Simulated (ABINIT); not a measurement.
# LiF (Griceite): making up for missing bands

Can a closure trick stand in for empty bands in GW on LiF (Griceite)?

Main program and level: ABINIT 10.8.3; PBE and many-body steps on it, plane waves.

### Step 1. Starting point

It takes space group Fm-3m (No. 225, cubic). The conventional cell has a = 4.028 Å, b = 4.028 Å, c = 4.028 Å, α = 90.00°, β = 90.00°, γ = 90.00°. Li has 6 F at 2.01 Å nearest. Nearest to F lie 6 Li at 2.01 Å. Farther neighbours and most contacts between anions are not listed.

The cell and positions come from the Crystallography Open Database and are kept as given unless a step says otherwise.

### Step 2. Empty states on the mesh, 8×8×8 mesh, 150 bands

This step: ABINIT 10.8.3; DFT, PBE, plane waves, norm-conserving pseudopotentials.

The sums over transitions need many empty states on a uniform mesh; this step solves for them.

The input, run.abi:

```
acell 3*1.0 Angstrom
rprim 
  0.000000000000 2.014000000000 2.014000000000
  2.014000000000 0.000000000000 2.014000000000
  2.014000000000 2.014000000000 -0.000000000000
ntypat 2
znucl 3 9
natom 2
typat 1 2
xred 
  0.000000000000 0.000000000000 0.000000000000
  0.500000000000 0.500000000000 0.500000000000
pp_dirpath "pseudos"
pseudos "Li.upf, F.upf"
ecut 36
ngkpt 8 8 8
nshiftk 1
shiftk 0 0 0
kptopt 1
chksymbreak 0
irdden 1
istwfk *1
nband 150
prtvol 0
optdriver 6
gwr_task "HDIAGO"
paral_kgb 0
occopt 1
indata_prefix "in"
outdata_prefix "out"
tmpdata_prefix "tmp"
```

Launch:

```console
> OMP_NUM_THREADS=1 mpirun -n 4 abinit run.abi > log
```

Log:

```text
.Version 10.8.3 of ABINIT. v10.8.2 released Aug 2026.

 Symmetries : space group Fm -3 m (#225); Bravais cF (face-center cubic)
[... echo of the input left out ...]
== DATASET  1 ==================================================================
-   mpi_nproc: 4, omp_nthreads: 1 (-1 if OMP is not activated)

--- !DatasetInfo
iteration_state: {dtset: 1, }
dimensions: {natom: 2, nkpt: 29, mband: 150, nsppol: 1, nspinor: 1, nspden: 1, mpw: 1158, }
cutoff_energies: {ecut:  36.0, pawecutdg:  -1.0, }
[...]
Direct band gap semiconductor
 Fundamental gap:     9.115 (eV)
   VBM:    -0.974 (eV) at k: [ 0.0000E+00,  0.0000E+00,  0.0000E+00]
   CBM:     8.141 (eV) at k: [ 0.0000E+00,  0.0000E+00,  0.0000E+00]
 Direct gap:         9.115 (eV) at k: [ 0.0000E+00,  0.0000E+00,  0.0000E+00]

== END DATASET(S) ==============================================================
================================================================================

 -outvars: echo values of variables after computation  --------
           etotal      0.0000000000E+00
            nband         150
             nkpt          29
          spgroup         225
 [... the other variables as echoed above ...]

 Calculation completed.
```

Run time: 16 s. Hardware: 4 MPI ranks of Arm Neoverse V1, shared host; peak memory 0.53 GiB.

This step gave:

* gap: 9.115 eV
* k of the valence top: 0, 0, 0
* k of the conduction bottom: 0, 0, 0
* least direct gap: 9.115 eV
* k points computed: 29
* lowest point of the top converged band, above the valence top: 226.2936 eV

On this mesh the gap is 9.115 eV.

The density comes from a self-consistent run that is not shown.

### Step 3. Screening, 8×8×8 mesh, 142 bands, screening to 304.8 eV

The RPA dielectric matrix is built and inverted for each q.

This step: RPA screening on PBE, plane waves, norm-conserving pseudopotentials.

run.abi, as its differences from that of step 2:

```diff
@@ -20,10 +20,11 @@
 chksymbreak 0
-irdden 1
 istwfk *1
-nband 150
-prtvol 0
-optdriver 6
-gwr_task "HDIAGO"
-paral_kgb 0
 occopt 1
+irdwfk 1
+optdriver 3
+nband 142
+ecuteps 11.2
+inclvkb 2
+awtr 1
+symchi 1
 indata_prefix "in"
```

Log:

```text
.Version 10.8.3 of ABINIT. v10.8.2 released Aug 2026.

 Symmetries : space group Fm -3 m (#225); Bravais cF (face-center cubic)
[... echo of the input left out ...]
== DATASET  1 ==================================================================
-   mpi_nproc: 4, omp_nthreads: 1 (-1 if OMP is not activated)

--- !DatasetInfo
iteration_state: {dtset: 1, }
dimensions: {natom: 2, nkpt: 29, mband: 142, nsppol: 1, nspinor: 1, nspden: 1, mpw: 1158, }
cutoff_energies: {ecut:  36.0, pawecutdg:  -1.0, }
electrons: {nelect:   1.00000000E+01, charge:   0.00000000E+00, occopt:   1.00000000E+00, tsmear:   1.00000000E-02, }

 SCREENING: Calculation of the susceptibility and dielectric matrices

 Based on a program developped by R.W. Godby, V. Olevano, G. Onida, and L. Reining.
 Incorporated in ABINIT by V. Olevano, G.-M. Rignanese, and M. Torrent.
.Using double precision arithmetic ; gwpc =  8

[... cell and pseudopotentials left out ...]
--------------------------------------------------------------------------------

 ==== K-mesh for the wavefunctions ====
 Number of points in the irreducible wedge :    29
[... list of points left out ...]
 Together with 48 symmetry operations and time-reversal symmetry
 yields   512 points in the full Brillouin Zone.

 ==== Q-mesh for the screening function ====
 Number of points in the irreducible wedge :    29
[... list of points left out ...]
 Together with 48 symmetry operations and time-reversal symmetry
 yields   512 points in the full Brillouin Zone.

 setmesh: FFT mesh size selected  =    24x   24x   24
          total number of points  =        13824

 vcoul_init : cutoff-mode = AUXILIARY_FUNCTION
 q-points for optical limit:   1
     1)      0.000010    0.000020    0.000030

- screening: taking advantage of time-reversal symmetry
- Maximum band index for partially occupied states nbvw = 5
- Remaining bands to be divided among processors   nbcw = 137
- Number of bands treated by each node ~34

 Number of electrons calculated from density =   10.0000; Expected =   10.0000
 average of density, n =  0.090697
 r_s =    1.3807
 omega_plasma =   29.0505 [eV]

 calculating chi0 at frequencies [eV] :
  1    0.000000E+00    0.000000E+00
  2    0.000000E+00    2.905047E+01

--------------------------------------------------------------------------------
  q-point number  1        q = ( 0.000000, 0.000000, 0.000000) [r.l.u.]
--------------------------------------------------------------------------------
[... chi0 elements left out ...]
 For q-point:  0.000010 0.000020 0.000030
  dielectric constant =   1.9653
  dielectric constant without local fields =   2.0785

  Average fulfillment of the sum rule on Im[epsilon] for q-point    1 :     88.63  [%]
[... wings left out ...]
  q-point number  2        q = ( 0.125000, 0.000000, 0.000000) [r.l.u.]
--------------------------------------------------------------------------------
[... chi0 elements left out ...]
  Average fulfillment of the sum rule on Im[epsilon] for q-point    2 :     98.12  [%]

 [... 27 further q-points ...]
```

Elapsed: 5.9 min, on 4 MPI ranks; peak memory 1.6 GiB.

This step gave:

| Item | Value |
| --- | --- |
| ε∞ with local fields, on this mesh, along the program's q direction | 1.965 |
| the same without local fields | 2.079 |
| plasma frequency | 29.05 eV |
| plane waves in the screening matrix | 181 |

Local fields lower ε∞ by 5 %.

### Step 4. 142 bands

The self-energy is evaluated for the states that the input lists, and the levels follow from it, in one-shot runs by the linearised quasiparticle equation.

This step: G0W0 on PBE, plane waves, norm-conserving pseudopotentials.

run.abi, as its differences from that of step 3:

```diff
@@ -23,8 +23,15 @@
 irdwfk 1
-optdriver 3
+optdriver 4
 nband 142
+gwcalctyp 0
+ecutsigx 36
+symsigma 1
+nkptgw 1
+kptgw 
+  0.0000000000 0.0000000000 0.0000000000
+bdgw 
+  3 9
 ecuteps 11.2
-inclvkb 2
-awtr 1
-symchi 1
+irdscr 1
+ppmodel 1
 indata_prefix "in"
```

Log:

```text
.Version 10.8.3 of ABINIT. v10.8.2 released Aug 2026.

 Symmetries : space group Fm -3 m (#225); Bravais cF (face-center cubic)
[... echo of the input left out ...]
== DATASET  1 ==================================================================
-   mpi_nproc: 4, omp_nthreads: 1 (-1 if OMP is not activated)

--- !DatasetInfo
iteration_state: {dtset: 1, }
dimensions: {natom: 2, nkpt: 29, mband: 142, nsppol: 1, nspinor: 1, nspden: 1, mpw: 1158, }
cutoff_energies: {ecut:  36.0, pawecutdg:  -1.0, }
electrons: {nelect:   1.00000000E+01, charge:   0.00000000E+00, occopt:   1.00000000E+00, tsmear:   1.00000000E-02, }

 SIGMA: Calculation of the GW corrections

 Based on a program developped by R.W. Godby, V. Olevano, G. Onida, and L. Reining.
 Incorporated in ABINIT by V. Olevano, G.-M. Rignanese, and M. Torrent.
.Using double precision arithmetic ; gwpc =  8

[... cell and pseudopotentials left out ...]
--------------------------------------------------------------------------------

 ==== K-mesh for the wavefunctions ====
 Number of points in the irreducible wedge :    29
[... list of points left out ...]
 Together with 48 symmetry operations and time-reversal symmetry
 yields   512 points in the full Brillouin Zone.

 ==== Q-mesh for screening function ====
 Number of points in the irreducible wedge :    29
[... list of points left out ...]
 Together with 48 symmetry operations and time-reversal symmetry
 yields   512 points in the full Brillouin Zone.

 vcoul_init : cutoff-mode = AUXILIARY_FUNCTION
 q-points for optical limit:   1
     1)      0.000010    0.000020    0.000030
 setmesh: FFT mesh size selected  =    30x   30x   30
          total number of points  =        27000

 Number of electrons calculated from density =   10.0000; Expected =   10.0000
 average of density, n =  0.090697
 r_s =    1.3807
 omega_plasma =   29.0505 [eV]

 === KS Band Gaps ===
  >>>> For spin  1
   Minimum direct gap =   9.1146 [eV], located at k-point      :   0.0000  0.0000  0.0000
   Fundamental gap    =   9.1146 [eV], Top of valence bands at :   0.0000  0.0000  0.0000
                                       Bottom of conduction at :   0.0000  0.0000  0.0000
 SIGMA fundamental parameters:
 PLASMON POLE MODEL  1
 number of plane-waves for SigmaX                 1139
 number of plane-waves for SigmaC and W            181
 number of plane-waves for wavefunctions          1139
 number of bands                                   142
 number of independent spin polarizations            1
 number of spinorial components                      1
 number of k-points in IBZ                          29
 number of q-points in IBZ                          29
 number of symmetry operations                      48
 number of k-points in BZ                          512
 number of q-points in BZ                          512
 number of frequencies for dSigma/dE                 9
 frequency step for dSigma/dE [eV]                0.25
 number of omega for Sigma on real axis              0
 max omega for Sigma on real axis  [eV]           0.00
 zcut for avoiding poles [eV]                     0.10

 EPSILON^-1 parameters (SCR file):
 dimension of the eps^-1 matrix on file            181
 dimension of the eps^-1 matrix used               181
 number of plane-waves for wavefunctions          1139
 number of bands                                   142
 number of q-points in IBZ                          29
 number of frequencies                               2
 number of real frequencies                          1
 number of imag frequencies                          1

 matrix elements of self-energy operator (all in [eV])

 Perturbative Calculation

--- !SelfEnergy_ee
iteration_state: {dtset: 1, }
kpoint     : [   0.000,    0.000,    0.000, ]
spin       : 1
KS_gap     :    9.115
QP_gap     :   13.442
Delta_QP_KS:    4.327
data: !SigmaeeData |
     Band     E0 <VxcDFT>   SigX SigC(E0)      Z dSigC/dE  Sig(E)    E-E0       E
        3  -0.974 -23.053 -30.736   4.331   0.826  -0.211 -25.822  -2.769  -3.743
        4  -0.974 -23.053 -30.736   4.331   0.826  -0.211 -25.822  -2.769  -3.743
        5  -0.974 -23.053 -30.736   4.331   0.826  -0.211 -25.822  -2.769  -3.743
        6   8.141 -11.451  -6.603  -3.098   0.891  -0.123  -9.892   1.558   9.699
        7  23.017 -10.011  -3.078  -4.155   0.883  -0.132  -7.558   2.453  25.470
        8  23.017 -10.011  -3.078  -4.155   0.883  -0.132  -7.558   2.453  25.470
        9  23.017 -10.011  -3.078  -4.155   0.883  -0.132  -7.558   2.453  25.470

== END DATASET(S) ==============================================================
================================================================================

 -outvars: echo values of variables after computation  --------
           etotal      0.0000000000E+00
            nband         142
             nkpt          29
          spgroup         225
 [... the other variables as echoed above ...]

 Calculation completed.
```

The job ended after 15 s (4 MPI ranks; peak memory 1.4 GiB; 59 s of CPU time).

This step gave:

```yaml
g0w0_gap_on_the_points_computed: 13.44 eV
starting_gap_on_the_mesh: 9.115 eV
k_of_the_valence_top: 0, 0, 0
k_of_the_conduction_bottom: 0, 0, 0
z_at_the_valence_top: 0.826
z_at_the_conduction_bottom: 0.891
least_direct_g0w0_gap_on_the_computed_points: 13.44 eV
```

The gap on the mesh goes from 9.11 eV to 13.44 eV, a correction of +4.33 eV.

### Step 5. Screening, 8×8×8 mesh, 17 bands, screening to 304.8 eV

This step: RPA screening on PBE, plane waves, norm-conserving pseudopotentials.

run.abi, as its differences from that of step 4:

```diff
@@ -23,15 +23,8 @@
 irdwfk 1
-optdriver 4
-nband 142
-gwcalctyp 0
-ecutsigx 36
-symsigma 1
-nkptgw 1
-kptgw 
-  0.0000000000 0.0000000000 0.0000000000
-bdgw 
-  3 9
+optdriver 3
+nband 17
 ecuteps 11.2
-irdscr 1
-ppmodel 1
+inclvkb 2
+awtr 1
+symchi 1
 indata_prefix "in"
```

Log:

```text
.Version 10.8.3 of ABINIT. v10.8.2 released Aug 2026.

 Symmetries : space group Fm -3 m (#225); Bravais cF (face-center cubic)
[... echo of the input left out ...]
== DATASET  1 ==================================================================
-   mpi_nproc: 4, omp_nthreads: 1 (-1 if OMP is not activated)

--- !DatasetInfo
iteration_state: {dtset: 1, }
dimensions: {natom: 2, nkpt: 29, mband: 17, nsppol: 1, nspinor: 1, nspden: 1, mpw: 1158, }
cutoff_energies: {ecut:  36.0, pawecutdg:  -1.0, }
electrons: {nelect:   1.00000000E+01, charge:   0.00000000E+00, occopt:   1.00000000E+00, tsmear:   1.00000000E-02, }

 SCREENING: Calculation of the susceptibility and dielectric matrices

 Based on a program developped by R.W. Godby, V. Olevano, G. Onida, and L. Reining.
 Incorporated in ABINIT by V. Olevano, G.-M. Rignanese, and M. Torrent.
.Using double precision arithmetic ; gwpc =  8

[... cell and pseudopotentials left out ...]
--------------------------------------------------------------------------------

 ==== K-mesh for the wavefunctions ====
 Number of points in the irreducible wedge :    29
[... list of points left out ...]
 Together with 48 symmetry operations and time-reversal symmetry
 yields   512 points in the full Brillouin Zone.

 ==== Q-mesh for the screening function ====
 Number of points in the irreducible wedge :    29
[... list of points left out ...]
 Together with 48 symmetry operations and time-reversal symmetry
 yields   512 points in the full Brillouin Zone.

 setmesh: FFT mesh size selected  =    24x   24x   24
          total number of points  =        13824

 vcoul_init : cutoff-mode = AUXILIARY_FUNCTION
 q-points for optical limit:   1
     1)      0.000010    0.000020    0.000030

- screening: taking advantage of time-reversal symmetry
- Maximum band index for partially occupied states nbvw = 5
- Remaining bands to be divided among processors   nbcw = 12
- Number of bands treated by each node ~3

 Number of electrons calculated from density =   10.0000; Expected =   10.0000
 average of density, n =  0.090697
 r_s =    1.3807
 omega_plasma =   29.0505 [eV]

 calculating chi0 at frequencies [eV] :
  1    0.000000E+00    0.000000E+00
  2    0.000000E+00    2.905047E+01

--------------------------------------------------------------------------------
  q-point number  1        q = ( 0.000000, 0.000000, 0.000000) [r.l.u.]
--------------------------------------------------------------------------------
[... chi0 elements left out ...]
 For q-point:  0.000010 0.000020 0.000030
  dielectric constant =   1.9420
  dielectric constant without local fields =   2.0292

  Average fulfillment of the sum rule on Im[epsilon] for q-point    1 :     21.58  [%]
[... wings left out ...]
  q-point number  2        q = ( 0.125000, 0.000000, 0.000000) [r.l.u.]
--------------------------------------------------------------------------------
[... chi0 elements left out ...]
  Average fulfillment of the sum rule on Im[epsilon] for q-point    2 :     53.83  [%]

 [... 27 further q-points ...]
```

Run time: 34 s. Hardware: 4 MPI ranks; peak memory 0.61 GiB.

Numbers from this step:

```yaml
eps_infinity_with_local_fields_on_this_mesh_along_the_program_s_q_direction: 1.942
the_same_without_local_fields: 2.029
plasma_frequency: 29.05 eV
plane_waves_in_the_screening_matrix: 181
```

### Step 6. 17 bands

This step: G0W0 on PBE, plane waves, norm-conserving pseudopotentials.

run.abi, as its differences from that of step 5:

```diff
@@ -23,8 +23,15 @@
 irdwfk 1
-optdriver 3
+optdriver 4
 nband 17
+gwcalctyp 0
+ecutsigx 36
+symsigma 1
+nkptgw 1
+kptgw 
+  0.0000000000 0.0000000000 0.0000000000
+bdgw 
+  3 9
 ecuteps 11.2
-inclvkb 2
-awtr 1
-symchi 1
+irdscr 1
+ppmodel 1
 indata_prefix "in"
```

Log:

```text
.Version 10.8.3 of ABINIT. v10.8.2 released Aug 2026.

 Symmetries : space group Fm -3 m (#225); Bravais cF (face-center cubic)
[... echo of the input left out ...]
== DATASET  1 ==================================================================
-   mpi_nproc: 4, omp_nthreads: 1 (-1 if OMP is not activated)

--- !DatasetInfo
iteration_state: {dtset: 1, }
dimensions: {natom: 2, nkpt: 29, mband: 17, nsppol: 1, nspinor: 1, nspden: 1, mpw: 1158, }
cutoff_energies: {ecut:  36.0, pawecutdg:  -1.0, }
electrons: {nelect:   1.00000000E+01, charge:   0.00000000E+00, occopt:   1.00000000E+00, tsmear:   1.00000000E-02, }

 SIGMA: Calculation of the GW corrections

 Based on a program developped by R.W. Godby, V. Olevano, G. Onida, and L. Reining.
 Incorporated in ABINIT by V. Olevano, G.-M. Rignanese, and M. Torrent.
.Using double precision arithmetic ; gwpc =  8

[... cell and pseudopotentials left out ...]
--------------------------------------------------------------------------------

 ==== K-mesh for the wavefunctions ====
 Number of points in the irreducible wedge :    29
[... list of points left out ...]
 Together with 48 symmetry operations and time-reversal symmetry
 yields   512 points in the full Brillouin Zone.

 ==== Q-mesh for screening function ====
 Number of points in the irreducible wedge :    29
[... list of points left out ...]
 Together with 48 symmetry operations and time-reversal symmetry
 yields   512 points in the full Brillouin Zone.

 vcoul_init : cutoff-mode = AUXILIARY_FUNCTION
 q-points for optical limit:   1
     1)      0.000010    0.000020    0.000030
 setmesh: FFT mesh size selected  =    30x   30x   30
          total number of points  =        27000

 Number of electrons calculated from density =   10.0000; Expected =   10.0000
[...]
number of q-points in BZ                          512
 number of frequencies for dSigma/dE                 9
 frequency step for dSigma/dE [eV]                0.25
 number of omega for Sigma on real axis              0
 max omega for Sigma on real axis  [eV]           0.00
 zcut for avoiding poles [eV]                     0.10

 EPSILON^-1 parameters (SCR file):
 dimension of the eps^-1 matrix on file            181
 dimension of the eps^-1 matrix used               181
 number of plane-waves for wavefunctions          1139
 number of bands                                    17
 number of q-points in IBZ                          29
 number of frequencies                               2
 number of real frequencies                          1
 number of imag frequencies                          1

 matrix elements of self-energy operator (all in [eV])

 Perturbative Calculation

--- !SelfEnergy_ee
iteration_state: {dtset: 1, }
kpoint     : [   0.000,    0.000,    0.000, ]
spin       : 1
KS_gap     :    9.115
QP_gap     :   13.318
Delta_QP_KS:    4.203
data: !SigmaeeData |
     Band     E0 <VxcDFT>   SigX SigC(E0)      Z dSigC/dE  Sig(E)    E-E0       E
        3  -0.974 -23.053 -30.736   5.083   0.826  -0.211 -25.200  -2.147  -3.121
        4  -0.974 -23.053 -30.736   5.083   0.826  -0.211 -25.200  -2.147  -3.121
        5  -0.974 -23.053 -30.736   5.083   0.826  -0.211 -25.200  -2.147  -3.121
        6   8.141 -11.451  -6.603  -2.545   0.893  -0.119  -9.394   2.057  10.197
        7  23.017 -10.011  -3.078  -3.342   0.877  -0.140  -6.861   3.150  26.167
        8  23.017 -10.011  -3.078  -3.342   0.877  -0.140  -6.861   3.150  26.167
        9  23.017 -10.011  -3.078  -3.342   0.877  -0.140  -6.861   3.150  26.167

== END DATASET(S) ==============================================================
================================================================================

 -outvars: echo values of variables after computation  --------
           etotal      0.0000000000E+00
            nband          17
             nkpt          29
          spgroup         225
 [... the other variables as echoed above ...]

 Calculation completed.
```

Run time: 4.1 s. Hardware: 4 MPI ranks; peak memory 0.68 GiB.

This step gave:

```yaml
g0w0_gap_on_the_points_computed: 13.32 eV
starting_gap_on_the_mesh: 9.115 eV
k_of_the_valence_top: 0, 0, 0
k_of_the_conduction_bottom: 0, 0, 0
z_at_the_valence_top: 0.826
z_at_the_conduction_bottom: 0.893
least_direct_g0w0_gap_on_the_computed_points: 13.32 eV
```

Against G0W0 in ABINIT (8×8×8 mesh, 142 bands, screening to 304.8 eV, Godby-Needs plasmon pole), the gap moves by −0.124 eV.

[end of part 1 of 2]

[Paths, hosts, dates, memory and timing lines, banners, echoed tables and standing remarks are left out of the program output.]

[Logs are printed without paths, hosts, clocks, repeated set-up lines and the standing remarks that a program may print on its own settings, such as how far it seeks lower states.]

[Runs of the session that timed out or met a known fault of the program may be left out.]

[Hosts, paths, dates, database ids (printed as entryN), source tags and the programs' standing remarks are cut or masked in the printed files.]

[G0W0 gaps are taken among the corrected bands and points alone; a level outside them can change the order at an edge.]

[Where the unnamed code stands beside ABINIT at settings called matched, ABINIT's density can come from a denser mesh and the files from another edition; pairs whose starting gaps differed by over 0.03 eV were left out, so agreement reads better than it is.]
